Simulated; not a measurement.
# LiCl (Fm-3m): H_Cl, q = +1

Wanted: the geometry of H_Cl at charge +1 in LiCl (Fm-3m), and the states that it brings. We take a cell of 54 host atoms with 1 Cl taken out and 1 H put in.

Main program and level: unnamed code; plane-wave PAW DFT, PBE; relaxation and single points of a defect supercell at fixed charge in a uniform background.

**1. The starting structure**

The cell holds 54 atoms: 27 Li, 26 Cl and 1 H. Its edges and angles: a = 10.923 Å, b = 10.923 Å, c = 10.923 Å, α = 60.0°, β = 60.0°, γ = 60.0°. It derives from LiCl (space group Fm-3m). Nearest the centre at fractional (0.500, 0.500, 0.500): H28 at 0.00 Å, Li51 at 2.57 Å, Li47 at 2.57 Å, Li35 at 2.57 Å, Li29 at 2.57 Å, Li45 at 2.57 Å, Li33 at 2.57 Å, Cl44 at 3.64 Å. The cell carries charge +1.

Structure file:

```xyz
54
Lattice="0.0000 7.7238 7.7238 7.7238 0.0000 7.7238 7.7238 7.7238 0.0000" Properties=species:S:1:pos:R:3 pbc="T T T"
Li    0.0000    0.0000    0.0000
Cl    2.5746    2.5746    2.5746
Li    2.5746    2.5746    0.0000
Cl    5.1492    5.1492    2.5746
Li    5.1492    5.1492    0.0000
Cl    7.7238    7.7238    2.5746
Li    2.5746    0.0000    2.5746
Cl    5.1492    2.5746    5.1492
Li    5.1492    2.5746    2.5746
Cl    7.7238    5.1492    5.1492
Li    7.7238    5.1492    2.5746
Cl   10.2984    7.7238    5.1492
Li    5.1492    0.0000    5.1492
Cl    7.7238    2.5746    7.7238
Li    7.7238    2.5746    5.1492
Cl   10.2984    5.1492    7.7238
Li   10.2984    5.1492    5.1492
Cl   12.8730    7.7238    7.7238
Li    0.0000    2.5746    2.5746
Cl    2.5746    5.1492    5.1492
Li    2.5746    5.1492    2.5746
Cl    5.1492    7.7238    5.1492
Li    5.1492    7.7238    2.5746
Cl    7.7238   10.2984    5.1492
Li    2.5746    2.5746    5.1492
Cl    5.1492    5.1492    7.7238
Li    5.1492    5.1492    5.1492
H     7.7238    7.7238    7.7238
Li    7.7238    7.7238    5.1492
Cl   10.2984   10.2984    7.7238
Li    5.1492    2.5746    7.7238
Cl    7.7238    5.1492   10.2984
Li    7.7238    5.1492    7.7238
Cl   10.2984    7.7238   10.2984
Li   10.2984    7.7238    7.7238
Cl   12.8730   10.2984   10.2984
Li    0.0000    5.1492    5.1492
Cl    2.5746    7.7238    7.7238
Li    2.5746    7.7238    5.1492
Cl    5.1492   10.2984    7.7238
Li    5.1492   10.2984    5.1492
Cl    7.7238   12.8730    7.7238
Li    2.5746    5.1492    7.7238
Cl    5.1492    7.7238   10.2984
Li    5.1492    7.7238    7.7238
Cl    7.7238   10.2984   10.2984
Li    7.7238   10.2984    7.7238
Cl   10.2984   12.8730   10.2984
Li    5.1492    5.1492   10.2984
Cl    7.7238    7.7238   12.8730
Li    7.7238    7.7238   10.2984
Cl   10.2984   10.2984   12.8730
Li   10.2984   10.2984   10.2984
Cl   12.8730   12.8730   12.8730
```

The host's dielectric constants go in as inputs: 3.15 for the electrons alone, 9.35 with the ions, computed on the host (DFPT, PBEsol, on the LDA cell), and a cell off the functional's own equilibrium shifts the ionic part.

The cell's shortest repeat is 10.9 Å.

The run is spin-polarised, with the moment locked to 1 μB.

**2. Geometry, PBE**

Random displacements of about 0.05 Å break the site symmetry at the start, so that the relaxation can reach a distorted minimum if there is one. Forces are taken at the zone centre alone. The cell holds 1 electron fewer than the neutral one, with a uniform background that keeps it neutral on the whole. The electron count is odd, so at least one spin is unpaired; this run locks the moment at 1 μB.

Contents of qp1_M1.relax_smeared/input.yaml:

```yaml
crystal:
  lattice:
    - [0.0, 2.57460719, 2.57460719]
    - [2.57460719, 0.0, 2.57460719]
    - [2.57460719, 2.57460719, 0.0]
  atoms:
    - { symbol: Li, position: [0.0, 0.0, 0.0] }
    - { symbol: Cl, position: [0.5, 0.5, 0.5] }
  supercell: [3, 3, 3]
  defects: [{ substitution: { at: 27, symbol: H } }]
total_charge: 1
basis:
  ecutwfc: 420
  xc_grid: 2
hamiltonian:
  xc: pbe
  pseudopotentials: { kind: paw, paw: { folder: soft_1 } }
kpoints:
  mp_grid: { grid: [1, 1, 1] }
magnetization:
  spin_polarized: true
  initial_magnetization: 1
  spin_locking: { lock_magnetization: hard }
scf:
  occupations: { method: fermi_dirac, width: 0.01 }
  max_iter: 100
output:
  forces: true
  charged_corrections: { epsilon: 3.15, static_epsilon: 9.35 }
relax:
  f_tol: 0.01
  max_steps: 80
  random_displacement: { amplitude: 0.05, seed: 1738 }
checkpoint:
  write: "../qp1_M1.relax_smeared.run"
  compress: false
  write_wavefunctions: true
  write_every: 100000
```

Command:

```sh
$ dft run input.yaml --threads 4 --pin off --max-ram 7536MiB --backend cpu --events-out ev --progress --plain --runs-dir out
```

Numbers of over 12 decimals in the logs are rounded to 6 here.

Log:

```text
[... repeated set-up lines and file paths are left out, and long positions are rounded to six places ...]
Engine: dft, aarch64-unknown-linux-gnu
Pseudopotentials: kind: paw
Pseudopotential: Li, paw, valence charge 3, recommended cutoff 420 eV (normal), soft_1/Li.paw
Pseudopotential: Cl, paw, valence charge 7, recommended cutoff 420 eV (normal), soft_1/Cl.paw
Pseudopotential: H, paw, valence charge 1, recommended cutoff 420 eV (normal), soft_1/H.paw
Functional definition: PBE
  parameter kappa = 0.804
  parameter beta = 0.066725
  exchange = pbe_x(kappa = kappa, mu = beta*pi^2/3)
  correlation = pbe_c(beta = beta)
Crystal: 54 atoms, lattice volume = 921.567 Å³
Basis set: ecut = 420 eV, 18053 PW (Γ), exchange–correlation on 150×150×150 points (8 copies of the dense FFT grid, shifted against one another)
Bands: 186, of which v1, the nominal top of the filled ones, is band 132 counted from 1 (131 counted from 0)
Symmetry: 1 space group operations
k-points: 1
Non-local potential: Li, projectors of the file, l = 0: 3, l = 1: 2, l = 2: 1
Non-local potential: Cl, projectors of the file, l = 0: 2, l = 1: 2, l = 2: 1
Non-local potential: H, projectors of the file, l = 0: 2, l = 1: 1
PAW form: soft (Blöchl's): semilocal exchange-correlation on the pseudo side does not see the compensation charge
PAW one-centre angular grid: Li, 110 points (default); XC on 96 Gauss nodes
PAW one-centre angular grid: Cl, 110 points (default); XC on 64 Gauss nodes
PAW one-centre angular grid: H, 110 points (default); XC on 64 Gauss nodes
Starting moments: Σ|m| = 1 μB on 54 of 54 sites
Initial wavefunctions: pseudopotential atomic-orbital guess
Functional: x = pbe(κ = 0.804, μ = 0.219515), c = pbe(β = 0.066725)
SCF iter   1: F=—  HF=-33704.656399 eV  |F-HF|=—  |Δ(HF+E_count)|=         —  Δρ=1.75e-2 (↑1.46e-2 ↓1.75e-2)  dr2=8.85e0  dr2_m=3.24e-2  M=1.000 μB ∫|m|=1.005 μB  β_m=0.30  ethr=3.10e-3  ⟨swp⟩=7.0  Hψ=1720  notcnv=0  defer=48
preconditioner: auto → Kerker (q_TF=auto, 2.214 Å⁻¹)  [metal: Δε(μ)=0.007 eV  Ē_g=12.526 eV  σ=0.010 eV  W_gap=0.16  n_scr=168 (ndim 8)  ℏωp=17.7 eV  f_vac=0.000  D(μ)=55.19/eV (n_scr^D=536)]
spin=Collinear: Kerker preconditioning applied to the charge; magnetization (m = ρ↑ − ρ↓) channel mixes plain (no charge-response kernel on spin).
SCF iter   2: F=—  HF=-33705.134079 eV  |F-HF|=—  |Δ(HF+E_count)|=   4.78e-1  Δρ=1.32e-2 (↑1.12e-2 ↓1.32e-2)  dr2=5.74e0  dr2_m=1.48e-2  M=1.000 μB ∫|m|=1.007 μB  β_m=0.64  ethr=3.10e-3  ⟨swp⟩=2.0  Hψ=430  notcnv=0  defer=89
SCF iter   3: F=—  HF=-33705.558718 eV  |F-HF|=—  |Δ(HF+E_count)|=   4.25e-1  Δρ=1.18e-2 (↑2.16e-3 ↓1.18e-2)  dr2=2.80e0  dr2_m=2.71e-1  M=1.000 μB ∫|m|=1.106 μB  β_m=0.82  ethr=2.18e-3  ⟨swp⟩=4.0  Hψ=889  notcnv=0  defer=92
SCF iter   4: F=—  HF=-33705.397803 eV  |F-HF|=—  |Δ(HF+E_count)|=   1.61e-1  Δρ=8.15e-3 (↑1.14e-3 ↓8.15e-3)  dr2=1.65e0  dr2_m=1.46e-1  M=1.000 μB ∫|m|=1.081 μB  β_m=0.91  ethr=1.07e-3  ⟨swp⟩=2.0  Hψ=360  notcnv=0  defer=92
SCF iter   5: F=—  HF=-33705.341740 eV  |F-HF|=—  |Δ(HF+E_count)|=   5.61e-2  Δρ=4.92e-3 (↑5.38e-4 ↓4.92e-3)  dr2=8.77e-1  dr2_m=5.03e-2  M=1.000 μB ∫|m|=1.064 μB  β_m=0.94  ethr=6.28e-4  ⟨swp⟩=2.0  Hψ=442  notcnv=0  defer=92
SCF iter   6: F=—  HF=-33705.285658 eV  |F-HF|=—  |Δ(HF+E_count)|=   5.61e-2  Δρ=3.67e-3 (↑2.81e-4 ↓3.67e-3)  dr2=5.25e-1  dr2_m=2.57e-2  M=1.000 μB ∫|m|=1.054 μB  β_m=0.79  ethr=3.33e-4  ⟨swp⟩=3.0  Hψ=377  notcnv=0  defer=92
SCF iter   7: F=—  HF=-33705.246886 eV  |F-HF|=—  |Δ(HF+E_count)|=   3.88e-2  Δρ=2.71e-3 (↑2.49e-4 ↓2.71e-3)  dr2=2.98e-1  dr2_m=1.37e-2  M=1.000 μB ∫|m|=1.049 μB  β_m=0.70  ethr=2.00e-4  ⟨swp⟩=2.5  Hψ=524  notcnv=0  defer=96
SCF iter   8: F=—  HF=-33705.213310 eV  |F-HF|=—  |Δ(HF+E_count)|=   3.36e-2  Δρ=7.76e-4 (↑1.85e-4 ↓7.76e-4)  dr2=3.87e-2  dr2_m=1.14e-3  M=1.000 μB ∫|m|=1.047 μB  β_m=0.85  ethr=1.13e-4  ⟨swp⟩=4.0  Hψ=546  notcnv=0  defer=96
SCF iter   9: F=—  HF=-33705.208649 eV  |F-HF|=—  |Δ(HF+E_count)|=   4.66e-3  Δρ=2.28e-4 (↑1.07e-4 ↓2.28e-4)  dr2=2.10e-3  dr2_m=1.09e-4  M=1.000 μB ∫|m|=1.048 μB  β_m=0.93  ethr=1.47e-5  ⟨swp⟩=4.0  Hψ=547  notcnv=0  defer=96
SCF iter  10: F=—  HF=-33705.209656 eV  |F-HF|=—  |Δ(HF+E_count)|=   1.01e-3  Δρ=7.50e-5 (↑3.59e-5 ↓7.50e-5)  dr2=2.54e-4  dr2_m=8.18e-6  M=1.000 μB ∫|m|=1.050 μB  β_m=0.93  ethr=7.97e-7  ⟨swp⟩=3.5  Hψ=663  notcnv=0  defer=96
SCF iter  11: F=—  HF=-33705.209850 eV  |F-HF|=—  |Δ(HF+E_count)|=   1.94e-4  Δρ=2.54e-5 (↑1.20e-5 ↓2.54e-5)  dr2=1.98e-5  dr2_m=1.14e-6  M=1.000 μB ∫|m|=1.050 μB  β_m=0.96  ethr=9.67e-8  ⟨swp⟩=2.5  Hψ=604  notcnv=0  defer=96
SCF iter  12: F=—  HF=-33705.209896 eV  |F-HF|=—  |Δ(HF+E_count)|=   4.60e-5  Δρ=1.09e-5 (↑3.65e-6 ↓1.09e-5)  dr2=3.46e-6  dr2_m=2.71e-7  M=1.000 μB ∫|m|=1.050 μB  β_m=0.98  ethr=7.52e-9  ⟨swp⟩=3.0  Hψ=520  notcnv=0  defer=96
SCF iter  13: F=-33705.209905 eV  HF=-33705.209905 eV  |F-HF|=2.43e-7  |Δ(HF+E_count)|=   8.43e-6  Δρ=3.25e-6 (↑2.32e-6 ↓3.25e-6)  dr2=4.14e-7  dr2_m=3.07e-8  M=1.000 μB ∫|m|=1.050 μB  ethr=9.51e-10  ⟨swp⟩=5.0  Hψ=982  notcnv=0
SCF 1 converged in 13 iterations: F = -33705.209905 eV  dr2 = 4.14e-7
  greatest PAW one-centre occupation: 1.000 electrons in one spin orbital (limit 2), on the Li atom at site 50 (counted from 0), in its partial waves of l = 0
relax step   1: F+E_penalty+E_count = -33705.20990501 eV  Δ(F+E_penalty+E_count) = +0.000e0 eV  max|allowed force component| = 8.044e-1 eV/Å  Δτ_max = 0.0000 Å  (13 SCF iters, dr2 threshold 2.50e-6 eV, accepted)
[... the SCF cycles and remarks between the steps are left out from here to the last step ...]
relax step   2: F+E_penalty+E_count = -33706.05387662 eV  Δ(F+E_penalty+E_count) = -8.440e-1 eV  max|allowed force component| = 2.609e-1 eV/Å  Δτ_max = 0.1949 Å  (6 SCF iters, dr2 threshold 4.04e-5 eV, accepted)
relax step   3: F+E_penalty+E_count = -33706.12514075 eV  Δ(F+E_penalty+E_count) = -7.126e-2 eV  max|allowed force component| = 6.135e-2 eV/Å  Δτ_max = 0.0851 Å  (6 SCF iters, dr2 threshold 4.25e-6 eV, accepted)
relax step   4: F+E_penalty+E_count = -33706.14452043 eV  Δ(F+E_penalty+E_count) = -1.938e-2 eV  max|allowed force component| = 8.657e-3 eV/Å  Δτ_max = 0.0446 Å  (7 SCF iters, dr2 threshold 2.35e-7 eV, accepted)
iter 1 solved again at ethr=8.99e-12 eV; its pass at ethr=3.10e-3 eV (dr2=2.37e-8 eV) is discarded
SCF iter   1: F=—  HF=-33706.144520 eV  |F-HF|=—  |Δ(HF+E_count)|=         —  Δρ=8.03e-7 (↑8.03e-7 ↓7.53e-7)  dr2=2.37e-8  dr2_m=1.85e-9  M=1.000 μB ∫|m|=1.034 μB  β_m=0.30  ethr=8.99e-12  ⟨swp⟩=1.0  Hψ=1033  notcnv=0  defer=91
SCF iter   2: F=-33706.144520 eV  HF=-33706.144520 eV  |F-HF|=3.91e-8  |Δ(HF+E_count)|=   3.01e-8  Δρ=6.37e-7 (↑6.37e-7 ↓5.88e-7)  dr2=1.52e-8  dr2_m=1.26e-9  M=1.000 μB ∫|m|=1.034 μB  ethr=8.99e-12  ⟨swp⟩=3.0  Hψ=684  notcnv=0
SCF 5 converged in 2 iterations: F = -33706.144520 eV  dr2 = 1.52e-8
relax step   5: F+E_penalty+E_count = -33706.14452045 eV  Δ(F+E_penalty+E_count) = -1.250e-8 eV  max|allowed force component| = 8.641e-3 eV/Å  Δτ_max = 0.0000 Å  (2 SCF iters, accepted)
NSCF: frozen V_eff on 1 k-points
the band table was solved once a step of the walk had ended and its energy, with any forces and stress, was formed, with the checks that follow a solve (2252 applications of the Hamiltonian). They found nothing against the state; [...]
SCF converged after 2 iterations
Magnetization: 1.0000 μB (132.0000 up, 131.0000 down)
Absolute magnetization: 1.0340 μB (∫|ρ↑−ρ↓|, with the PAW one-centre terms)
Spin contamination: 0.0013 ħ² per cell (⟨S²⟩ above its minimum at these occupations)
Per-site moments (μB) at R_I (Å): [(1.6123209158853612e-5, 1.040617), (3.667458977545853e-5, 1.058967), (0.00030675, 1.058967), [... 51 left out ...]
Free energy (F): -33706.144520 eV
Harris-Foulkes:  -33706.144520 eV  (|F-HF|=3.91e-8)
Internal energy: -33706.144520 eV  (E = F + TS)
E sigma→0 (E₀):  -33706.144520 eV
Fermi energy:    2.962356 (↑ 4.600485, ↓ 2.959178) eV
--- Per-component energies (eV) ---
  E_band       = -2831.545345
  E_kinetic    = 4441.934158
  E_local      = -9100.317611  (includes V_loc(G=0)·N_el)
  E_nonlocal   = 278.516218
  E_hartree    = 2736.811383
  E_xc         = -3060.286985
  E_vxc        = -3372.659180  (∫ρ·V_xc dr)
  E_paw        = -17790.899561  (= ΣΔE_a)
  E_vpaw       = -552.653134  (= ΣTr[D̂ρ^β])
  E_aug_tail   = 0.008766  (compensation charges beyond the density's cutoff)
  E_ewald      = -11211.910888
  E_smearing   = -0.000000  (= −TS)
  E_closure    = 0.000000  (closes the sum)
  E_deformation_potential = 11.025717  (in the stress; not in F)
  Σ components = -33706.144520   (vs F -33706.144520, Δ=0.00e0)
--- Forces (eV/Å), atoms counted from 1 ---
  atom   1  Li    -0.00031509     0.00596052     0.00539748
  atom   2  Cl    -0.00150430     0.00091566     0.00054749
  [... 25 atoms left out ...]
  atom  28  H      0.00000369     0.00031486     0.00263587
  atom  29  Li     0.00315551    -0.00310528    -0.00695907
  atom  30  Cl     0.00025212     0.00092568     0.00041790
  [... 2 atoms left out ...]
  atom  33  Li     0.00309936    -0.00470851     0.00236116
  atom  34  Cl    -0.00127284     0.00156613     0.00131633
  atom  35  Li    -0.00197394     0.00072382    -0.00251801
  [... 9 atoms left out ...]
  atom  45  Li    -0.00425509     0.00056555    -0.00020239
  atom  46  Cl    -0.00227276     0.00826564    -0.00023186
  atom  47  Li     0.00404542     0.00567136    -0.00361898
  [... 3 atoms left out ...]
  atom  51  Li     0.00361107     0.00078488     0.00256125
  [... 3 atoms left out ...]
  max |Σ_I F_I| component: 9.03e-6 eV/Å
--- Charged-cell corrections in eV (Makov–Payne, q = +1.000 e, ε = 9.350) ---
  F (periodic)     = -33706.144520  (uncorrected; the corrections below are reported, never added to it)
  E_corr1          = +0.228546  (monopole, q²α_M/2εL)
  F Makov-Payne    = -33705.915974  (F + E_corr1; no measured alignment; for a localised charge, not one spread in a band: unchecked)
  no potential alignment in this run, which stands beside a crystal: run the host's input off dft write-host-input, and read the two finished runs by dft place-levels (neither reads a slab, a wire or a sheet, whose cell leaves a vacuum)
--- Band table (eV) ---
  k-point 0 ↑: bands = ["-42.1347", "-42.1323", "-42.1318", "-42.1317", [... 178 left out ...] "11.5456", "11.5472", "11.7729", "11.7743"]
  k-point 0 ↓: bands = ["-42.1348", "-42.1321", "-42.1319", "-42.1315", [... 178 left out ...] "11.5500", "11.5515", "11.7738", "11.7752"]
--- Relaxed structure (5 steps of the walk, 5 accepted, 0 SCFs on fresh bases) ---
  F+E_penalty+E_count = -33706.14452045 eV   max|allowed force component| = 8.641e-3 eV/Å
  atoms:
    - { symbol: Li, position: [-0.000138, -0.000369, 0.000506] }
    - { symbol: Cl, position: [0.166697, 0.166025, 0.166881] }
    [... 25 atoms left out ...]
    - { symbol: H, position: [0.498100, 0.498147, 0.502103] }
    - { symbol: Li, position: [0.316018, 0.314478, 0.685245] }
    - { symbol: Cl, position: [0.500356, 0.499783, 0.827154] }
    [... 2 atoms left out ...]
    - { symbol: Li, position: [0.315789, 0.683954, 0.315752] }
    - { symbol: Cl, position: [0.500278, 0.827078, 0.500345] }
    - { symbol: Li, position: [0.315733, 0.684714, 0.684980] }
    [... 9 atoms left out ...]
    - { symbol: Li, position: [0.685114, 0.315083, 0.315510] }
    - { symbol: Cl, position: [0.827034, 0.500111, 0.499960] }
    - { symbol: Li, position: [0.685332, 0.315280, 0.684436] }
    [... 3 atoms left out ...]
    - { symbol: Li, position: [0.685184, 0.684518, 0.315077] }
    [... 3 atoms left out ...]
```

Run time: 30 s. Hardware: 4 threads of Arm Neoverse V2, shared host; peak memory 1.3 GiB; 2 min of CPU time.

Relaxation path:

```tsv
step	energy less that of the first step (eV)	largest force component (eV/Å)
1	0.0000	0.8044
2	-0.8440	0.2609
3	-0.9152	0.0614
4	-0.9346	0.0087
5	-0.9346	0.0086
```

The atoms that moved most (Å, from the sites as typed, ahead of the random displacement, the mean shift of all atoms taken out):

```tsv
atom	dx	dy	dz	length
Li51	-0.003	-0.004	0.281	0.281
Li35	0.281	0.000	0.003	0.281
Li29	-0.002	0.004	-0.279	0.279
Li45	-0.279	-0.001	0.001	0.279
Li33	-0.002	-0.277	-0.002	0.277
Li47	-0.002	0.276	0.005	0.276
Cl26	0.053	0.054	0.001	0.076
Cl16	-0.052	0.052	0.001	0.073
```

The largest force component ends at 0.0086 eV/Å, within the tolerance of 0.01 eV/Å. The energy fell by 0.93 eV, counted from the randomly displaced start.

Neighbours of H28 at the end:

```tsv
atom	distance (Å)
Li29	2.825
Li33	2.848
Li35	2.854
Li47	2.855
Li45	2.855
Li51	2.885
Cl10	3.549
Cl12	3.551
Cl22	3.553
Cl24	3.554
Cl16	3.564
Cl26	3.564
Cl30	3.572
Cl40	3.574
Cl32	3.590
Cl46	3.592
```

(Part 1 of 2 ends here.)

[Logs are printed without paths, hosts, clocks, repeated set-up lines and the standing remarks that a program may print on its own settings, such as how far it seeks lower states.]

[Hosts, paths, dates, database ids (printed as entryN), source tags and the programs' standing remarks are cut or masked in the printed files.]

[A defect's name tells the site on which it was built; relaxed atoms can leave that site.]

[For some hosts the program warned that the k-mesh of the response run may be too coarse for force constants and the static dielectric constant; such warnings are not shown here.]
